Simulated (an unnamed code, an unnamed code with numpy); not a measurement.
**ZnO: deformation potentials from strained cells**

What does a small strain do to the gap and valleys of ZnO? The cell was relaxed beforehand at this level; its volume lies 0.6 % under that of the starting entry.

Calculated with the unnamed code; DFT PBEsol, scalar-relativistic, plane waves, PAW; PAW set soft_1.

Most raw output is cut from this account.

## 1. The starting structure

Symmetry: P4_2/mnm, No. 136, tetragonal system. Conventional cell: a = 5.515 Å, b = 5.515 Å, c = 3.242 Å, α = 90.00°, β = 90.00°, γ = 90.00°. Zn has 4 O at 1.94 to 2.01 Å nearest. Nearest to O lie 4 Zn at 1.94 to 2.01 Å. Farther neighbours and most contacts between anions are not listed.

## 2. Tighter thresholds

The runs that follow take small differences, which need a base closer to rest than an ordinary relaxation gives.

Input file input.yaml:

```yaml
crystal:
  lattice:
    - [5.5150930765, 0.0, 0.0]
    - [0.0, 5.5150930765, 0.0]
    - [0.0, 0.0, 3.2419469958]
  atoms:
    - { symbol: Zn, position: [0.1820363828, 0.1820363828, 0.5] }
    - { symbol: Zn, position: [0.8179636172, 0.8179636172, 0.5] }
    - { symbol: Zn, position: [0.6820363828, 0.3179636172, 0.0] }
    - { symbol: Zn, position: [0.3179636172, 0.6820363828, 0.0] }
    - { symbol: O, position: [0.8180455459, 0.1819544541, 0.5] }
    - { symbol: O, position: [0.1819544541, 0.8180455459, 0.5] }
    - { symbol: O, position: [0.6819544541, 0.6819544541, 0.0] }
    - { symbol: O, position: [0.3180455459, 0.3180455459, 0.0] }
kpoints:
  mp_grid: { grid: [4, 4, 8] }
hamiltonian:
  xc: pbesol
  pseudopotentials: { kind: paw, paw: { folder: soft_1 }, xc_functional: pbe }
scf:
  occupations: { method: fixed }
output:
  forces: true
  stress: true
  eigenvalues: true
basis:
  ecutwfc: 600.0
relax:
  adjacent_minimum: "off"
  f_tol: 0.001
  max_steps: 60
  cell: { stress_tol: 0.01 }
```

Started as:

```
$ dft run input.yaml --threads 4 --pin off --max-ram 16384MiB --backend cpu --events-out ev --progress --plain --runs-dir out
```

Wall time 13 s (4 threads of Arm Neoverse V2, shared host); peak memory 0.59 GiB; 50 s of CPU time.

Little changed from the start: no atom moved by 0.005 Å and no cell edge by 0.1 %.

Numbers from this step:

| Quantity | Value |
| --- | --- |
| free energy | -15368.3146 eV |
| pressure | 9.56e-4 GPa |
| energy per atom | -1921.0393 eV |
| volume per atom | 12.33 Å³/atom |
| VBM k | 0, 0, 0 |
| CBM k | 0, 0, 0 |
| gap on the ground-state mesh | 0.7007 eV |
| direct gap on the ground-state mesh | 0.7007 eV |

## 3. Curvature at the band edges

Central differences along 13 directions give the curvature at each extremum. Two step lengths are used, which the caption names.

Input file input.yaml:

```yaml
crystal:
  lattice:
    - [5.5171567181, 0.0, 0.0]
    - [0.0, 5.5171567181, 0.0]
    - [0.0, 0.0, 3.2406092381]
  atoms:
    - { symbol: Zn, position: [0.1819376751, 0.1819376751, 0.5] }
    - { symbol: Zn, position: [0.8180623249, 0.8180623249, 0.5] }
    - { symbol: Zn, position: [0.6819376751, 0.3180623249, 0.0] }
    - { symbol: Zn, position: [0.3180623249, 0.6819376751, 0.0] }
    - { symbol: O, position: [0.818154031, 0.181845969, 0.5] }
    - { symbol: O, position: [0.181845969, 0.818154031, 0.5] }
    - { symbol: O, position: [0.681845969, 0.681845969, 0.0] }
    - { symbol: O, position: [0.318154031, 0.318154031, 0.0] }
kpoints:
  mp_grid: { grid: [4, 4, 8] }
hamiltonian:
  xc: pbesol
  pseudopotentials: { kind: paw, paw: { folder: soft_1 }, xc_functional: pbe }
scf:
  occupations: { method: gaussian, width: 0.01 }
  n_extra_bands: 14
output:
  eigenvalues: true
  eigenstates:
    kpoints:
      - [0.0, 0.0, 0.0]
      - [0.007024662, 0.0, 0.0]
      - [0.0, 0.007024662, 0.0]
      - [0.0, 0.0, 0.004126072]
      - [0.004967186, 0.004967186, 0.0]
      - [0.004967186, -0.004967186, 0.0]
      - [0.004967186, 0.0, 0.002917573]
      - [0.004967186, 0.0, -0.002917573]
      [... 98 more points cut here ...]
basis:
  ecutwfc: 600.0
checkpoint:
  read: start.run
  write: ck
  compress: false
  write_wavefunctions: false
  write_every: 100000
```

The job ended after 11 s (4 threads; peak memory 0.71 GiB; 43 s of CPU time).

Numbers from this step:

| Quantity | Value |
| --- | --- |
| gap | 0.7007 eV |
| least direct gap at the extrema | 0.7007 eV |

Principal masses from central differences at 0.008 and 0.03 1/Å; none where several bands meet, where no mass tensor could be fitted or where the gap at the point is too small for a parabola. Band extrema:

```
      band  point  k1  k2  k3  valleys in the zone  degeneracy  E - E_VBM (eV)  direct gap there (eV)  m1 (m_e)  m2 (m_e)  m3 (m_e)  DOS mass of one valley (m_e)  conductivity mass (m_e)  non-parabolicity (1/eV)
conduction      Γ   0   0   0                    1           1          0.7007                 0.7007     0.128     0.164     0.164                         0.151                     0.15                        -
   valence      Γ   0   0   0                    1           1               0                 0.7007      0.14      2.43      2.43                         0.938                    0.376                        -
```

The refined gap is 0.701 eV, within a few meV of the value on the ground-state mesh.

## 4. Strained cell: uniform, +0.5 %

Uniform scaling of the cell gives the volume potentials and the stiffness against it.

The cell differs from the one that the last finished run ended in (a 5.517 → 5.545 Å, b 5.517 → 5.545 Å, c 3.241 → 3.257 Å).

Input file input.yaml:

```yaml
crystal:
  lattice:
    - [5.5447425017, 0.0, 0.0]
    - [0.0, 5.5447425017, 0.0]
    - [0.0, 0.0, 3.2568122843]
  atoms:
    - { symbol: Zn, position: [0.1819376751, 0.1819376751, 0.5] }
    - { symbol: Zn, position: [0.8180623249, 0.8180623249, 0.5] }
    - { symbol: Zn, position: [0.6819376751, 0.3180623249, 0.0] }
    - { symbol: Zn, position: [0.3180623249, 0.6819376751, 0.0] }
    - { symbol: O, position: [0.818154031, 0.181845969, 0.5] }
    - { symbol: O, position: [0.181845969, 0.818154031, 0.5] }
    - { symbol: O, position: [0.681845969, 0.681845969, 0.0] }
    - { symbol: O, position: [0.318154031, 0.318154031, 0.0] }
kpoints:
  mp_grid: { grid: [4, 4, 6] }
hamiltonian:
  xc: pbesol
  pseudopotentials: { kind: paw, paw: { folder: soft_1 }, xc_functional: pbe }
scf:
  occupations: { method: gaussian, width: 0.01 }
  n_extra_bands: 9
output:
  forces: true
  stress: true
  eigenvalues: true
  eigenstates: { kpoints: [[0.0, 0.0, 0.0], [0.0, 0.0, 0.0]] }
  write_potential: true
  volumetric_format: npy
basis:
  ecutwfc: 600.0
relax:
  adjacent_minimum: "off"
  f_tol: 0.002
  max_steps: 30
```

It took 8.9 s on 4 threads; peak memory 0.57 GiB.

No atom moved by 0.005 Å in the relaxation.

A gap read on the k-mesh alone can miss the band edges.

From the run's Fermi level; bands 1 to 36 are filled. Levels at the listed points:

```
k1  k2  k3  band 34 (eV)  band 35 (eV)  band 36 (eV)  band 37 (eV)  band 38 (eV)  band 39 (eV)
 0   0   0       -0.5374       -0.5374       -0.3437        0.3437         4.811         4.811
 0   0   0       -0.5374       -0.5374       -0.3437        0.3437         4.811         4.811
```

The pressure is -1.99 GPa.

## 5. Strained cell: uniform, -0.5 %

The same strain reversed: the difference of the two runs gives the linear term.

The cell differs from the one that the last finished run ended in (a 5.545 → 5.490 Å, b 5.545 → 5.490 Å, c 3.257 → 3.224 Å).

Changes to input.yaml since step 4:

```diff
@@ -2,5 +2,5 @@
   lattice:
-    - [5.5447425017, 0.0, 0.0]
-    - [0.0, 5.5447425017, 0.0]
-    - [0.0, 0.0, 3.2568122843]
+    - [5.4895709345, 0.0, 0.0]
+    - [0.0, 5.4895709345, 0.0]
+    - [0.0, 0.0, 3.224406192]
   atoms:
```

The job ended after 8.6 s (4 threads; peak memory 0.56 GiB).

Hardly anything moved in the relaxation; the energy changed by under 0.2 meV an atom.

From the run's Fermi level; bands 1 to 36 are filled. Levels at the listed points:

```
k1  k2  k3  band 34 (eV)  band 35 (eV)  band 36 (eV)  band 37 (eV)  band 38 (eV)  band 39 (eV)
 0   0   0       -0.5715       -0.5715       -0.3562        0.3562         4.905         4.905
 0   0   0       -0.5715       -0.5715       -0.3562        0.3562         4.905         4.905
```

The pressure is 2.14 GPa.

## 6. Strained cell: along x, +0.5 %

A stretch along x gives the potentials and stresses for that axis.

The cell differs from the one that the last finished run ended in (a 5.490 → 5.545 Å, b 5.490 → 5.517 Å, c 3.224 → 3.241 Å).

Changes to input.yaml since step 5:

```diff
@@ -2,5 +2,5 @@
   lattice:
-    - [5.4895709345, 0.0, 0.0]
-    - [0.0, 5.4895709345, 0.0]
-    - [0.0, 0.0, 3.224406192]
+    - [5.5447425017, 0.0, 0.0]
+    - [0.0, 5.5171567181, 0.0]
+    - [0.0, 0.0, 3.2406092381]
   atoms:
```

Wall time 16 s (4 threads); peak memory 0.62 GiB; 60 s of CPU time.

Relaxation path:

```
step  energy less that of the first step (eV)  largest force component (eV/Å)
   1                                   0.0000                          0.0421
   2                                  -0.0002                          0.0330
   3                                  -0.0006                          0.0010
   4                                  -0.0006                          0.0010
```

Forces are held to the 8 operations that the run works with; a distortion that breaks them can't arise in this run.

Final coordinates:

```xyz
8
Lattice="5.5447 0.0000 0.0000 0.0000 5.5172 0.0000 0.0000 0.0000 3.2406" Properties=species:S:1:pos:R:3 pbc="T T T"
Zn    1.0077    1.0024    1.6203
Zn    4.5370    4.5148    1.6203
Zn    3.7801    1.7562    0.0000
Zn    1.7647    3.7610    0.0000
O     4.5430    1.0079    1.6203
O     1.0018    4.5093    1.6203
O     3.7741    3.7665    0.0000
O     1.7706    1.7507    0.0000
```

From the run's Fermi level; bands 1 to 36 are filled. Levels at the listed points:

```
k1  k2  k3  band 34 (eV)  band 35 (eV)  band 36 (eV)  band 37 (eV)  band 38 (eV)  band 39 (eV)
 0   0   0       -0.5561       -0.5533       -0.3456        0.3456         4.829         4.858
 0   0   0       -0.5561       -0.5533       -0.3456        0.3456         4.829         4.858
```

## 7. Strained cell: along x, -0.5 %

The opposite sign, so that central differences cancel the even orders.

The cell differs from the one that the last finished run ended in (a 5.545 → 5.490 Å).

Changes to input.yaml since step 6:

```diff
@@ -2,3 +2,3 @@
   lattice:
-    - [5.5447425017, 0.0, 0.0]
+    - [5.4895709345, 0.0, 0.0]
     - [0.0, 5.5171567181, 0.0]
```

Elapsed: 15 s, on 4 threads; peak memory 0.61 GiB.

The steps of the relaxation:

```
step  energy less that of the first step (eV)  largest force component (eV/Å)
   1                                   0.0000                          0.0484
   2                                  -0.0003                          0.0370
   3                                  -0.0007                          0.0011
   4                                  -0.0007                          0.0011
```

Forces are held to the 8 operations that the run works with; a distortion that breaks them can't arise in this run.

The relaxed structure:

```
Zn O
1.0
     5.48957    0.00000    0.00000
     0.00000    5.51716    0.00000
     0.00000    0.00000    3.24061
Zn O
4 4
Cartesian
  0.9997 1.0048 1.6203
  4.4899 4.5124 1.6203
  3.7445 1.7538 0.0000
  1.7451 3.7633 0.0000
  4.4846 0.9994 1.6203
  1.0050 4.5178 1.6203
  3.7498 3.7579 0.0000
  1.7398 1.7592 0.0000
```

From the run's Fermi level; bands 1 to 36 are filled. Levels at the listed points:

```
k1  k2  k3  band 34 (eV)  band 35 (eV)  band 36 (eV)  band 37 (eV)  band 38 (eV)  band 39 (eV)
 0   0   0       -0.5557       -0.5527       -0.3545        0.3545         4.858         4.886
 0   0   0       -0.5557       -0.5527       -0.3545        0.3545         4.858         4.886
```

## 8. Strained cell: along z, +0.5 %

A stretch along z gives the potentials and stresses for that axis.

The cell differs from the one that the last finished run ended in (a 5.490 → 5.517 Å, c 3.241 → 3.257 Å).

Changes to input.yaml since step 7:

```diff
@@ -2,5 +2,5 @@
   lattice:
-    - [5.4895709345, 0.0, 0.0]
+    - [5.5171567181, 0.0, 0.0]
     - [0.0, 5.5171567181, 0.0]
-    - [0.0, 0.0, 3.2406092381]
+    - [0.0, 0.0, 3.2568122843]
   atoms:
```

It took 11 s on 4 threads; peak memory 0.57 GiB.

From the run's Fermi level; bands 1 to 36 are filled. Levels at the listed points:

```
k1  k2  k3  band 34 (eV)  band 35 (eV)  band 36 (eV)  band 37 (eV)  band 38 (eV)  band 39 (eV)
 0   0   0       -0.5368       -0.5368       -0.3527        0.3527         4.839         4.839
 0   0   0       -0.5368       -0.5368       -0.3527        0.3527         4.839         4.839
```

## 9. Strained cell: along z, -0.5 %

The cell differs from the one that the last finished run ended in (c 3.257 → 3.224 Å).

Changes to input.yaml since step 8:

```diff
@@ -4,3 +4,3 @@
     - [0.0, 5.5171567181, 0.0]
-    - [0.0, 0.0, 3.2568122843]
+    - [0.0, 0.0, 3.224406192]
   atoms:
```

The job ended after 10 s (4 threads; peak memory 0.57 GiB; 39 s of CPU time).

From the run's Fermi level; bands 1 to 36 are filled. Levels at the listed points:

```
k1  k2  k3  band 34 (eV)  band 35 (eV)  band 36 (eV)  band 37 (eV)  band 38 (eV)  band 39 (eV)
 0   0   0        -0.572        -0.572       -0.3473        0.3473         4.877         4.877
 0   0   0        -0.572        -0.572       -0.3473        0.3473         4.877         4.877
```

## 10. Deformation potentials

Levels of different cells share no zero. Differences between bands need none; single edges are taken against the potential at the nuclei.

This step: DFT PBEsol, scalar-relativistic, plane waves, PAW; PAW set soft_1 (unnamed code with numpy post-processing).

Numbers from this step:

```
modulus for uniform scaling (Voigt)     : 137.7 GPa
conduction volume potential             : -3.371 eV, from the electrostatic potential at the nuclei
valence volume potential                : -2.542 eV, from the electrostatic potential at the nuclei
longitudinal constants                  : 154.5, 154.5, 232.9 GPa, along x, y and z of the run's Cartesian frame, ions relaxed
effective acoustic potentials           : 3.52, 3.64 eV, electrons and holes, as the scattering model takes them: the volume part, with a shear part where a uniaxial potential or b and d were obtained; below cubic symmetry the r.m.s. over the strain directions that were run, each counted once
bulk modulus                            : 129.3 GPa
volume deformation potential of the gap : -0.829 eV, dE_gap/dlnV
pressure coefficient of the gap         : 12.4 meV/GPa
```

Central differences at +-0.005; hydro per unit volume strain; mean over a degenerate set; potential at the nuclei: smooth potential under a Gaussian of 0.2 Å, mean over atoms; neither reference gives absolute potentials. Deformation, by row:

```
strain        band  point  kx (Å⁻¹)  ky (Å⁻¹)  kz (Å⁻¹)  dE/d(strain), from the electrostatic potential at the nuclei (eV)  the same from the deepest semicore band (eV)  lowest branch less the mean (eV)  highest branch less the mean (eV)
 hydro  conduction      Γ         0         0         0                                                             -3.371                                             -                                 -                                  -
 hydro     valence      Γ         0         0         0                                                             -2.542                                             -                                 -                                  -
    xx  conduction      Γ         0         0         0                                                             -3.106                                             -                                 -                                  -
    xx     valence      Γ         0         0         0                                                             -1.335                                             -                                 -                                  -
    zz  conduction      Γ         0         0         0                                                             -3.894                                             -                                 -                                  -
    zz     valence      Γ         0         0         0                                                             -4.979                                             -                                 -                                  -
```

One per cent more volume, by uniform scaling, moves the gap of 0.70 eV by -8 meV.

## 11. Outcome

| Quantity | Value |
| --- | --- |
| modulus for uniform scaling (Voigt) | 137.7 GPa |
| conduction volume potential | -3.371 eV, from the electrostatic potential at the nuclei |
| valence volume potential | -2.542 eV, from the electrostatic potential at the nuclei |
| longitudinal constants | 154.5, 154.5, 232.9 GPa, along x, y and z of the run's Cartesian frame, ions relaxed |
| effective acoustic potentials | 3.52, 3.64 eV, electrons and holes, as the scattering model takes them: the volume part, with a shear part where a uniaxial potential or b and d were obtained; below cubic symmetry the r.m.s. over the strain directions that were run, each counted once |
| bulk modulus | 129.3 GPa |
| volume deformation potential of the gap | -0.829 eV, dE_gap/dlnV |
| pressure coefficient of the gap | 12.4 meV/GPa |

What this shows: The gap changes by -0.83 eV per unit of uniform volume strain, and by 12 meV per GPa of hydrostatic pressure. Uniform shrinking of the cell opens the gap. Pressure strains the axes unevenly, so the pressure coefficient follows from the strain along each axis and is not the volume potential over the bulk modulus. Differences between bands need no reference. Shifts of a single edge depend on the reference, and the one used here is not absolute. The PAW files were made for PBE, whichever functional acts on the valence electrons. Below cubic symmetry pressure strains the axes unequally, so the pressure coefficient is built from the potentials along the axes and differs from −a/B.

[Launcher and loader lines and one remark on files are left out of these logs.]

[Logs are printed without paths, hosts, clocks, repeated set-up lines and the standing remarks that a program may print on its own settings, such as how far it seeks lower states.]

[Hosts, paths, dates, database ids (printed as entryN), source tags and the programs' standing remarks are cut or masked in the printed files.]
